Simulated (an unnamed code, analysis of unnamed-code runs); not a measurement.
**Hyperfine coupling of the H centre (neutral interstitial F) in CaF2 (r2SCAN)**

Aim: the hyperfine coupling of the H centre (neutral interstitial F) in CaF2, to be set beside the measurement. Set-up: r2SCAN, 96-site cell, r2SCAN lattice, 500 eV, k: the single point 1/4 1/4 1/4 then 2x2x2 shifted 0.5 0.5 0.5. The model is a cell of 96 host atoms with 1 F put in. The isotropic coupling follows from the spin density at the nucleus, the nuclear g-factor and the total spin. A meta-GGA costs about twice a GGA and mends lattice constants and part of the gap.

Measured beforehand: 19F on the interstitial side, contact part, printed as 230 G: 644.6 MHz, by EPR (spin resonance) (quoted in “Geometry and charge distribution of H centres in the fluorite structure”, 1981, S Parker, K S Song, C R A Catlow and A M Stoneham, quoting earlier work (1974)). 19F on the lattice side, contact part, printed as 221 G: 619.4 MHz, by EPR (spin resonance) (quoted in “Geometry and charge distribution of H centres in the fluorite structure”, 1981, S Parker, K S Song, C R A Catlow and A M Stoneham, quoting earlier work (1974)). The calculation is set beside it at the end.

Method: plane-wave PAW DFT, r2SCAN; relaxation of all atoms of a defect supercell, in the unnamed code.

### Step 1. Set-up

The cell holds 97 atoms: 32 Ca and 65 F. Its edges and angles: a = 10.878 Å, b = 10.878 Å, c = 10.878 Å, α = 90.0°, β = 90.0°, γ = 90.0°. It derives from CaF2 (space group Fm-3m). Nearest the centre at fractional (0.333, 0.333, 0.333): F97 at 0.80 Å, F12 at 1.15 Å, Ca16 at 2.22 Å, Ca27 at 2.22 Å, Ca50 at 2.22 Å, F7 at 2.35 Å, F6 at 2.35 Å, F8 at 2.35 Å.

The host's primitive cell comes from a first run (plane-wave PAW DFT, r2SCAN; relaxation of the host's cell and atoms): vectors of 3.846, 3.846 and 3.846 Å. That is 13.41 Å³ an atom, 1.3 % under the diffraction cell's volume. The supercell is built on it.

### Step 2. Relaxation, charge 0

Every later number rests on the structure around the defect, so the atoms are relaxed at the host's lattice first.

Contents of relax/input.yaml:

```yaml
relax:
  f_tol: 0.02
  max_steps: 80
  escape_saddle: false
crystal:
  lattice:
    - [10.87761723, 0.0, 0.0]
    - [0.0, 10.87761723, 0.0]
    - [0.0, 0.0, 10.87761723]
  atoms:
    - { symbol: Ca, position: [0.0, 0.0, 0.0] }
    - { symbol: Ca, position: [0.0, 0.25, 0.25] }
    - { symbol: Ca, position: [0.25, 0.0, 0.25] }
    - { symbol: Ca, position: [0.25, 0.25, 0.0] }
    - { symbol: F, position: [0.125, 0.125, 0.125] }
    - { symbol: F, position: [0.125, 0.375, 0.375] }
    - { symbol: F, position: [0.375, 0.125, 0.375] }
    - { symbol: F, position: [0.375, 0.375, 0.125] }
    - { symbol: F, position: [0.125, 0.125, 0.375] }
    - { symbol: F, position: [0.125, 0.375, 0.125] }
    - { symbol: F, position: [0.375, 0.125, 0.125] }
    - { symbol: F, position: [0.393579437, 0.393579437, 0.393579437] }
[... 3 atom lines left out ...]
    - { symbol: Ca, position: [0.25, 0.25, 0.5] }
    - { symbol: F, position: [0.125, 0.125, 0.625] }
[... 2 atom lines left out ...]
    - { symbol: F, position: [0.375, 0.375, 0.625] }
[... 1 atom line left out ...]
    - { symbol: F, position: [0.125, 0.375, 0.625] }
    - { symbol: F, position: [0.375, 0.125, 0.625] }
    - { symbol: F, position: [0.375, 0.375, 0.875] }
[... 2 atom lines left out ...]
    - { symbol: Ca, position: [0.25, 0.5, 0.25] }
[... 1 atom line left out ...]
    - { symbol: F, position: [0.125, 0.625, 0.125] }
[... 1 atom line left out ...]
    - { symbol: F, position: [0.375, 0.625, 0.375] }
[... 1 atom line left out ...]
    - { symbol: F, position: [0.125, 0.625, 0.375] }
[... 1 atom line left out ...]
    - { symbol: F, position: [0.375, 0.625, 0.125] }
    - { symbol: F, position: [0.375, 0.875, 0.375] }
    - { symbol: Ca, position: [0.0, 0.5, 0.5] }
[... 1 atom line left out ...]
    - { symbol: Ca, position: [0.25, 0.5, 0.75] }
    - { symbol: Ca, position: [0.25, 0.75, 0.5] }
    - { symbol: F, position: [0.125, 0.625, 0.625] }
[... 5 atom lines left out ...]
    - { symbol: F, position: [0.375, 0.625, 0.625] }
[... 2 atom lines left out ...]
    - { symbol: Ca, position: [0.5, 0.25, 0.25] }
[... 2 atom lines left out ...]
    - { symbol: F, position: [0.625, 0.125, 0.125] }
    - { symbol: F, position: [0.625, 0.375, 0.375] }
[... 2 atom lines left out ...]
    - { symbol: F, position: [0.625, 0.125, 0.375] }
    - { symbol: F, position: [0.625, 0.375, 0.125] }
[... 1 atom line left out ...]
    - { symbol: F, position: [0.875, 0.375, 0.375] }
    - { symbol: Ca, position: [0.5, 0.0, 0.5] }
    - { symbol: Ca, position: [0.5, 0.25, 0.75] }
[... 1 atom line left out ...]
    - { symbol: Ca, position: [0.75, 0.25, 0.5] }
[... 5 atom lines left out ...]
    - { symbol: F, position: [0.625, 0.375, 0.625] }
[... 2 atom lines left out ...]
    - { symbol: Ca, position: [0.5, 0.5, 0.0] }
    - { symbol: Ca, position: [0.5, 0.75, 0.25] }
    - { symbol: Ca, position: [0.75, 0.5, 0.25] }
[... 1 atom line left out ...]
    - { symbol: F, position: [0.625, 0.625, 0.125] }
[... 3 atom lines left out ...]
    - { symbol: F, position: [0.625, 0.625, 0.375] }
[... 3 atom lines left out ...]
    - { symbol: Ca, position: [0.5, 0.5, 0.5] }
[... 11 atom lines left out ...]
    - { symbol: F, position: [0.290438, 0.290438, 0.290438] }
basis:
  ecutwfc: 500
  xc_grid: 2
hamiltonian:
  xc: r2scan
kpoints:
  mp_grid: { grid: [1, 1, 1], shift: [0.25, 0.25, 0.25] }
magnetization:
  spin_polarized: true
  initial_magnetization: 1
  spin_locking: { lock_magnetization: hard }
scf:
  occupations: { method: fermi_dirac, width: 0.01 }
  max_iter: 120
output:
  forces: true
checkpoint:
  write: "../relax.run"
  compress: false
  write_wavefunctions: true
  write_every: 100000
```

Command:

```console
dft run input.yaml --threads 4 --pin off --max-ram 7536MiB --backend cpu --events-out ev --progress --plain --runs-dir out
```

Numbers of over 12 decimals in the logs are rounded to 6 here.

The log of the run:

```text
[... repeated set-up lines and file paths are left out, and long positions are rounded to six places ...]
Warning: This run holds its total moment fixed (magnetization.spin_locking.lock_magnetization: hard) and mixes its density by anderson or broyden (scf.mixing.algorithm, typed or taken by auto). [...]
Engine: dft, aarch64-unknown-linux-gnu
Pseudopotentials: kind: paw
Pseudopotential: Ca, paw, valence charge 10, recommended cutoff 500 eV (meta_gga), Ca.paw
Pseudopotential: F, paw, valence charge 7, recommended cutoff 500 eV (meta_gga), F.paw
Functional definition: r2SCAN
  parameter k0 = 0.174
  parameter k1 = 0.065
  parameter a1 = 4.9479
  exchange = r2scan_x(k0 = k0, k1 = k1, a1 = a1)
  correlation = r2scan_c
Crystal: 97 atoms, lattice volume = 1287.067 Å³
Basis set: ecut = 500 eV, 32675 PW (Γ), exchange–correlation on 160×160×160 points (8 copies of the dense FFT grid, shifted against one another)
Bands: 485, of which v1, the nominal top of the filled ones, is band 388 counted from 1 (387 counted from 0)
Symmetry: 6 space group operations
Space group: R3m (ITA 160), of the structure as read, at distance tolerance 1.1e-4 Å
Magnetic group: BNS 160.65 (UNI 1295), of the structure as read, at distance tolerance 1.1e-4 Å
k-points: 1
Non-local potential: Ca, projectors of the file, l = 0: 3, l = 1: 2, l = 2: 2
Non-local potential: F, projectors of the file, l = 0: 2, l = 1: 2, l = 2: 1
PAW form: soft (Blöchl's): semilocal exchange-correlation on the pseudo side does not see the compensation charge
PAW frozen core: Ca, regenerated for the run's functional (the file was generated under x = pbe(κ = 0.804, μ = 0.219515), c = pbe(β = 0.066725))
PAW frozen core: F, regenerated for the run's functional (the file was generated under x = pbe(κ = 0.804, μ = 0.219515), c = pbe(β = 0.066725))
PAW one-centre angular grid: Ca, 302 points (default); XC on 160 Gauss nodes
PAW one-centre angular grid: F, 302 points (default); XC on 160 Gauss nodes
Initial density: superposition of atomic densities (chi_scale 0.1, normalization cell, long waves kept (reshape's long-wave potential 0.35 eV rms))
Starting moments: Σ|m| = 1 μB on 97 of 97 sites
Initial wavefunctions: pseudopotential atomic-orbital guess
Functional: x = r2scan, c = r2scan; τ floored in thin density (d = 2e-4 eV/Å³)
SCF iter   1: F=—  HF=-111220.572767 eV  |F-HF|=—  |Δ(HF+E_count)|=         —  Δρ=7.01e-2 (↑6.63e-2 ↓7.01e-2)  dr2=2.36e2  dr2_τ=1.29e0  dr2_m=1.09e0  M=1.000 μB ∫|m|=1.117 μB  β_m=1.20  ethr=3.10e-3  ⟨swp⟩=10.0  Hψ=5413  notcnv=0  defer=20
preconditioner: auto → Resta (q_TF=auto, 2.507 Å⁻¹)  ε∞=8.4  [insulator: Δε(μ)=0.925 eV  Ē_g=7.522 eV  σ=0.010 eV  W_gap=1.00  n_scr=340 (ndim 8)  ℏωp=20.4 eV  f_vac=0.000  D(μ)=0.00/eV (n_scr^D=0)  ε∞_Penn≈8.4]
spin=Collinear: Resta preconditioning applied to the charge; magnetization (m = ρ↑ − ρ↓) channel mixes plain (no charge-response kernel on spin).
SCF iter   2: F=—  HF=-111169.979931 eV  |F-HF|=—  |Δ(HF+E_count)|=    5.06e1  Δρ=3.10e-2 (↑3.09e-2 ↓3.10e-2)  dr2=6.95e1  dr2_τ=6.83e-1  dr2_m=7.10e-3  M=1.000 μB ∫|m|=1.141 μB  β_m=1.20  ethr=3.10e-3  ⟨swp⟩=5.0  Hψ=1950  notcnv=0  defer=179  κ⁻¹=1.0e0(r=1)
SCF iter   3: F=—  HF=-111150.352838 eV  |F-HF|=—  |Δ(HF+E_count)|=    1.96e1  Δρ=1.56e-2 (↑1.55e-2 ↓1.56e-2)  dr2=2.03e1  dr2_τ=8.89e-2  dr2_m=1.61e-2  M=1.000 μB ∫|m|=1.120 μB  β_m=1.20  ethr=3.10e-3  ⟨swp⟩=5.0  Hψ=1953  notcnv=0  defer=177  κ⁻¹=3.9e-2(r=2)
SCF iter   4: F=—  HF=-111145.394446 eV  |F-HF|=—  |Δ(HF+E_count)|=    4.96e0  Δρ=9.09e-3 (↑9.09e-3 ↓9.00e-3)  dr2=5.02e0  dr2_τ=6.25e-2  dr2_m=1.10e-2  M=1.000 μB ∫|m|=1.106 μB  β_m=1.20  ethr=2.62e-3  ⟨swp⟩=4.0  Hψ=1912  notcnv=0  defer=186  κ⁻¹=1.4e-2(r=3)
SCF iter   5: F=—  HF=-111144.669939 eV  |F-HF|=—  |Δ(HF+E_count)|=   7.25e-1  Δρ=5.34e-3 (↑5.30e-3 ↓5.34e-3)  dr2=1.17e0  dr2_τ=2.95e-2  dr2_m=5.82e-3  M=1.000 μB ∫|m|=1.110 μB  β_m=1.20  ethr=6.47e-4  ⟨swp⟩=4.5  Hψ=1750  notcnv=0  defer=186  κ⁻¹=1.7e-3(r=4)
SCF iter   6: F=—  HF=-111144.815896 eV  |F-HF|=—  |Δ(HF+E_count)|=   1.46e-1  Δρ=2.69e-3 (↑2.69e-3 ↓2.57e-3)  dr2=3.47e-1  dr2_τ=5.94e-3  dr2_m=1.17e-2  M=1.000 μB ∫|m|=1.109 μB  β_m=1.20  ethr=1.51e-4  ⟨swp⟩=5.0  Hψ=1856  notcnv=0  defer=186  κ⁻¹=8.9e-4(r=5)
SCF iter   7: F=—  HF=-111144.878846 eV  |F-HF|=—  |Δ(HF+E_count)|=   6.29e-2  Δρ=1.79e-3 (↑1.09e-3 ↓1.79e-3)  dr2=9.98e-2  dr2_τ=2.25e-3  dr2_m=4.63e-3  M=1.000 μB ∫|m|=1.106 μB  β_m=1.20  ethr=4.48e-5  ⟨swp⟩=6.5  Hψ=1535  notcnv=0  defer=186  κ⁻¹=4.4e-4(r=6)
SCF iter   8: F=—  HF=-111144.886112 eV  |F-HF|=—  |Δ(HF+E_count)|=   7.27e-3  Δρ=9.48e-4 (↑9.48e-4 ↓9.23e-4)  dr2=5.02e-2  dr2_τ=9.52e-4  dr2_m=2.03e-4  M=1.000 μB ∫|m|=1.106 μB  β_m=1.20  ethr=1.29e-5  ⟨swp⟩=5.5  Hψ=1859  notcnv=0  defer=186  κ⁻¹=1.9e-4(r=7)
SCF iter   9: F=—  HF=-111144.895800 eV  |F-HF|=—  |Δ(HF+E_count)|=   9.69e-3  Δρ=7.18e-4 (↑6.37e-4 ↓7.18e-4)  dr2=2.02e-2  dr2_τ=5.19e-4  dr2_m=1.75e-4  M=1.000 μB ∫|m|=1.105 μB  β_m=1.20  ethr=6.47e-6  ⟨swp⟩=6.5  Hψ=1535  notcnv=0  defer=186  κ⁻¹=1.8e-5(r=8)
SCF iter  10: F=—  HF=-111144.901297 eV  |F-HF|=—  |Δ(HF+E_count)|=   5.50e-3  Δρ=3.40e-4 (↑3.40e-4 ↓3.29e-4)  dr2=6.92e-3  dr2_τ=8.69e-5  dr2_m=1.88e-5  M=1.000 μB ∫|m|=1.104 μB  β_m=1.20  ethr=2.61e-6  ⟨swp⟩=7.0  Hψ=1536  notcnv=0  defer=186  κ⁻¹=3.5e-5(r=8)
SCF iter  11: F=—  HF=-111144.900497 eV  |F-HF|=—  |Δ(HF+E_count)|=   7.99e-4  Δρ=1.30e-4 (↑1.30e-4 ↓1.28e-4)  dr2=1.26e-3  dr2_τ=3.16e-5  dr2_m=4.59e-6  M=1.000 μB ∫|m|=1.104 μB  β_m=1.20  ethr=8.93e-7  ⟨swp⟩=5.5  Hψ=1774  notcnv=0  defer=186  κ⁻¹=1.9e-5(r=8)
SCF iter  12: F=—  HF=-111144.900504 eV  |F-HF|=—  |Δ(HF+E_count)|=   6.19e-6  Δρ=1.02e-4 (↑9.94e-5 ↓1.02e-4)  dr2=7.67e-4  dr2_τ=1.75e-5  dr2_m=4.03e-6  M=1.000 μB ∫|m|=1.104 μB  β_m=1.20  ethr=1.62e-7  ⟨swp⟩=2.0  Hψ=1496  notcnv=0  defer=186  κ⁻¹=3.2e-5(r=8)
SCF iter  13: F=—  HF=-111144.900624 eV  |F-HF|=—  |Δ(HF+E_count)|=   1.21e-4  Δρ=5.21e-5 (↑5.21e-5 ↓4.58e-5)  dr2=2.14e-4  dr2_τ=1.66e-6  dr2_m=2.25e-6  M=1.000 μB ∫|m|=1.105 μB  β_m=1.20  ethr=9.90e-8  ⟨swp⟩=5.5  Hψ=1589  notcnv=0  defer=186  κ⁻¹=5.8e-5(r=8)
SCF iter  14: F=—  HF=-111144.900587 eV  |F-HF|=—  |Δ(HF+E_count)|=   3.79e-5  Δρ=4.02e-5 (↑3.85e-5 ↓4.02e-5)  dr2=6.20e-5  dr2_τ=2.28e-6  dr2_m=4.68e-7  M=1.000 μB ∫|m|=1.105 μB  β_m=1.20  ethr=2.77e-8  ⟨swp⟩=2.0  Hψ=1900  notcnv=0  defer=186  κ⁻¹=1.2e-4(r=8)
SCF iter  15: F=—  HF=-111144.900591 eV  |F-HF|=—  |Δ(HF+E_count)|=   4.10e-6  Δρ=2.79e-5 (↑2.73e-5 ↓2.79e-5)  dr2=2.21e-5  dr2_τ=1.41e-6  dr2_m=7.39e-8  M=1.000 μB ∫|m|=1.105 μB  β_m=1.20  ethr=8.00e-9  ⟨swp⟩=2.0  Hψ=1559  notcnv=0  defer=186  κ⁻¹=7.4e-5(r=8)
[...]
SCF iter   2: F=—  HF=-111145.826659 eV  |F-HF|=—  |Δ(HF+E_count)|=   2.30e-2  Δρ=5.17e-4 (↑5.17e-4 ↓4.00e-4)  dr2=2.68e-3  dr2_τ=1.76e-4  dr2_m=2.51e-4  M=1.000 μB ∫|m|=1.109 μB  β_m=1.20  ethr=1.12e-6  ⟨swp⟩=2.5  Hψ=1901  notcnv=0  defer=186  κ⁻¹=1.0e0(r=1)
SCF iter   3: F=—  HF=-111145.827256 eV  |F-HF|=—  |Δ(HF+E_count)|=   5.98e-4  Δρ=3.34e-4 (↑2.91e-4 ↓3.34e-4)  dr2=1.27e-3  dr2_τ=8.82e-5  dr2_m=3.68e-5  M=1.000 μB ∫|m|=1.110 μB  β_m=1.20  ethr=3.45e-7  ⟨swp⟩=2.0  Hψ=1310  notcnv=0  defer=186  κ⁻¹=4.0e-2(r=2)
SCF iter   4: F=—  HF=-111145.827465 eV  |F-HF|=—  |Δ(HF+E_count)|=   2.09e-4  Δρ=1.82e-4 (↑1.82e-4 ↓1.61e-4)  dr2=3.77e-4  dr2_τ=2.54e-5  dr2_m=1.13e-5  M=1.000 μB ∫|m|=1.110 μB  β_m=1.20  ethr=1.64e-7  ⟨swp⟩=2.0  Hψ=1448  notcnv=0  defer=186  κ⁻¹=1.7e-2(r=3)
SCF iter   5: F=—  HF=-111145.827612 eV  |F-HF|=—  |Δ(HF+E_count)|=   1.47e-4  Δρ=8.53e-5 (↑5.51e-5 ↓8.53e-5)  dr2=1.08e-4  dr2_τ=5.09e-6  dr2_m=1.10e-5  M=1.000 μB ∫|m|=1.110 μB  β_m=1.20  ethr=4.86e-8  ⟨swp⟩=2.0  Hψ=1493  notcnv=0  defer=186  κ⁻¹=2.6e-3(r=4)
SCF iter   6: F=—  HF=-111145.827604 eV  |F-HF|=—  |Δ(HF+E_count)|=   7.75e-6  Δρ=2.79e-5 (↑2.79e-5 ↓2.48e-5)  dr2=1.74e-5  dr2_τ=5.59e-7  dr2_m=2.51e-7  M=1.000 μB ∫|m|=1.110 μB  β_m=1.20  ethr=1.40e-8  ⟨swp⟩=2.0  Hψ=1452  notcnv=0  defer=186  κ⁻¹=1.1e-3(r=5)
SCF iter   7: F=—  HF=-111145.826707 eV  |F-HF|=—  |Δ(HF+E_count)|=   8.97e-4  Δρ=1.63e-5 (↑1.38e-5 ↓1.63e-5)  dr2=5.56e-6  dr2_τ=1.64e-7  dr2_m=1.81e-7  M=1.000 μB ∫|m|=1.110 μB  β_m=1.20  ethr=2.25e-9  ⟨swp⟩=2.0  Hψ=1447  notcnv=0  defer=186  κ⁻¹=9.6e-5(r=6)
SCF iter   8: F=—  HF=-111145.826707 eV  |F-HF|=—  |Δ(HF+E_count)|=   6.35e-8  Δρ=6.31e-6 (↑5.82e-6 ↓6.31e-6)  dr2=6.63e-7  dr2_τ=4.29e-8  dr2_m=8.10e-9  M=1.000 μB ∫|m|=1.110 μB  β_m=1.20  ethr=7.17e-10  ⟨swp⟩=2.0  Hψ=1517  notcnv=0  defer=186  κ⁻¹=1.3e-5(r=7)
SCF iter   9: F=—  HF=-111145.826707 eV  |F-HF|=—  |Δ(HF+E_count)|=   3.36e-7  Δρ=3.02e-6 (↑2.95e-6 ↓3.02e-6)  dr2=1.67e-7  dr2_τ=1.04e-8  dr2_m=2.44e-9  M=1.000 μB ∫|m|=1.110 μB  β_m=1.20  ethr=8.55e-11  ⟨swp⟩=2.0  Hψ=1515  notcnv=0  defer=186  κ⁻¹=3.4e-6(r=8)
SCF iter  10: F=-111145.826707 eV  HF=-111145.826707 eV  |F-HF|=2.17e-8  |Δ(HF+E_count)|=   1.07e-7  Δρ=1.40e-6 (↑1.40e-6 ↓1.39e-6)  dr2=5.19e-8  dr2_τ=2.14e-9  dr2_m=2.42e-10  M=1.000 μB ∫|m|=1.110 μB  ethr=1.29e-11  ⟨swp⟩=3.0  Hψ=2422  notcnv=0
SCF 7 converged in 10 iterations: F = -111145.826707 eV  dr2 = 5.19e-8
relax step   7: F+E_penalty+E_count = -111145.82670748 eV  Δ(F+E_penalty+E_count) = -2.208e-3 eV  max|allowed force component| = 1.577e-2 eV/Å  Δτ_max = 0.0170 Å  (10 SCF iters, accepted)
NSCF: frozen V_eff on 1 k-points
the band table was solved once a step of the walk had ended and its energy, with any forces and stress, was formed, with the checks that follow a solve (3695 applications of the Hamiltonian). They found nothing against the state; [...]
iter 1 solved again at ethr=6.70e-12 eV; its pass at ethr=3.10e-3 eV (dr2=5.19e-8 eV) is discarded
SCF iter   1: F=—  HF=-111145.826707 eV  |F-HF|=—  |Δ(HF+E_count)|=         —  Δρ=1.40e-6 (↑1.40e-6 ↓1.39e-6)  dr2=5.19e-8  dr2_τ=2.13e-9  dr2_m=2.42e-10  M=1.000 μB ∫|m|=1.110 μB  β_m=1.20  ethr=6.70e-12  ⟨swp⟩=1.0  Hψ=2692  notcnv=0
SCF iter   2: F=-111145.826707 eV  HF=-111145.826707 eV  |F-HF|=1.39e-8  |Δ(HF+E_count)|=   1.35e-8  Δρ=1.01e-6 (↑1.01e-6 ↓1.01e-6)  dr2=2.80e-8  dr2_τ=1.09e-9  dr2_m=1.39e-11  M=1.000 μB ∫|m|=1.110 μB  ethr=6.70e-12  ⟨swp⟩=2.5  Hψ=1754  notcnv=0
SCF 8 converged in 2 iterations: F = -111145.826707 eV  dr2 = 2.80e-8
NSCF: frozen V_eff on 1 k-points
the band table was solved once a step of the walk had ended and its energy, with any forces and stress, was formed, with the checks that follow a solve (2778 applications of the Hamiltonian). They found nothing against the state; [...]
SCF converged after 2 iterations
Stability not checked: this state was not tested for a lower state beside it, because the mixer in use, unlike msr1, does not test its closes by its own steps (another_mixer; see scf.mixing.algorithm and scf.lower_state_search)
Magnetization: 1.0000 μB (388.0000 up, 387.0000 down)
Absolute magnetization: 1.1124 μB (∫|ρ↑−ρ↓|, with the PAW one-centre terms)
Spin contamination: 0.0043 ħ² per cell (⟨S²⟩ above its minimum at these occupations)
Per-site moments (μB) at R_I (Å): [(0.000385315, 0.966921), (-0.000446474, 0.968363), (-0.000446474, 0.968363), [... 94 left out ...]
Free energy (F): -111145.826707 eV
Harris-Foulkes:  -111145.826707 eV  (|F-HF|=1.39e-8)
Internal energy: -111145.826707 eV  (E = F + TS)
E sigma→0 (E₀):  -111145.826707 eV
Fermi energy:    3.482596 (↑ 7.113751, ↓ 3.482311) eV
--- Per-component energies (eV) ---
  E_band       = -6594.892873
  E_kinetic    = 22514.256348
  E_local      = -57370.512579  (includes V_loc(G=0)·N_el)
  E_nonlocal   = 6743.837531
  E_hartree    = 20458.949424
  E_xc         = -9598.696289
  E_vxc        = -13858.122427  (∫ρ·V_xc dr)
  E_paw        = -40841.367415  (= ΣΔE_a)
  E_vpaw       = -6474.712456  (= ΣTr[D̂ρ^β])
  E_aug_tail   = 0.069385  (compensation charges beyond the density's cutoff)
  E_vtau       = 932.392849  (kinetic-family band-sum trace: ∫τ·v_τ [+ j·A + Jᵃ·Aᵃ] dr)
  E_ewald      = -53043.261374
  E_core_change = -9.101738  (= ΣΔE_core)
  E_smearing   = -0.000000  (= −TS)
  E_closure    = -0.000000  (closes the sum)
  Σ components = -111145.826707   (vs F -111145.826707, Δ=0.00e0)
--- Forces (eV/Å), atoms counted from 1 ---
  atom   1  Ca    -0.01073399    -0.01073399    -0.01073399
  atom   2  Ca    -0.00627998     0.00082414     0.00082414
  [... 3 atoms left out ...]
  atom   6  F     -0.00266771    -0.00367868    -0.00367868
  atom   7  F     -0.00367868    -0.00266771    -0.00367868
  atom   8  F     -0.00367868    -0.00367868    -0.00266771
  atom   9  F     -0.00189261    -0.00189261     0.00067128
  [... 2 atoms left out ...]
  atom  12  F      0.01478360     0.01478360     0.01478360
  [... 3 atoms left out ...]
  atom  16  Ca     0.00194131     0.00194131    -0.00239082
  [... 10 atoms left out ...]
  atom  27  Ca     0.00194131    -0.00239082     0.00194131
  [... 22 atoms left out ...]
  atom  50  Ca    -0.00239082     0.00194131     0.00194131
  [... 34 atoms left out ...]
  atom  85  Ca    -0.00372532    -0.00372532    -0.00372532
  [... 11 atoms left out ...]
  atom  97  F     -0.01182561    -0.01182561    -0.01182561
  max |Σ_I F_I| component: 9.59e-2 eV/Å
--- Band table (eV) ---
  k-point 0 ↑: bands = ["-34.3591", "-34.3503", "-34.3503", "-34.3253", [... 477 left out ...] "14.0171", "14.0171", "14.0196", "14.0996"]
  k-point 0 ↓: bands = ["-34.3607", "-34.3521", "-34.3521", "-34.3236", [... 477 left out ...] "14.0189", "14.0189", "14.0254", "14.1001"]
--- Relaxed structure (7 steps of the walk, 7 accepted, 0 SCFs on fresh bases) ---
  F+E_penalty+E_count = -111145.82670748 eV   max|allowed force component| = 1.577e-2 eV/Å
  atoms:
    - { symbol: Ca, position: [0.001623, 0.001623, 0.001623] }
    - { symbol: Ca, position: [0.001693, 0.253030, 0.253030] }
    [... 3 atoms left out ...]
    - { symbol: F, position: [0.115743, 0.382584, 0.382584] }
    - { symbol: F, position: [0.382584, 0.115743, 0.382584] }
    - { symbol: F, position: [0.382584, 0.382584, 0.115743] }
    - { symbol: F, position: [0.120676, 0.120676, 0.380507] }
    [... 2 atoms left out ...]
    - { symbol: F, position: [0.370367, 0.370367, 0.370367] }
    [... 3 atoms left out ...]
    - { symbol: Ca, position: [0.245552, 0.245552, 0.500349] }
    [... 10 atoms left out ...]
    - { symbol: Ca, position: [0.245552, 0.500349, 0.245552] }
    [... 22 atoms left out ...]
    - { symbol: Ca, position: [0.500349, 0.245552, 0.245552] }
    [... 34 atoms left out ...]
    - { symbol: Ca, position: [0.503568, 0.503568, 0.503568] }
    [... 11 atoms left out ...]
    - { symbol: F, position: [0.263461, 0.263461, 0.263461] }
```

Run time: 18 min. Hardware: 4 threads of Arm Neoverse V1, shared host; peak memory 4.9 GiB.

(Part 1 of 2 ends here.)

[Logs are printed without paths, hosts, clocks, repeated set-up lines and the standing remarks that a program may print on its own settings, such as how far it seeks lower states.]

[Hosts, paths, dates, database ids (printed as entryN), source tags and the programs' standing remarks are cut or masked in the printed files.]

[For some hosts the program warned that the k-mesh of the response run may be too coarse for force constants and the static dielectric constant; such warnings are not shown here.]
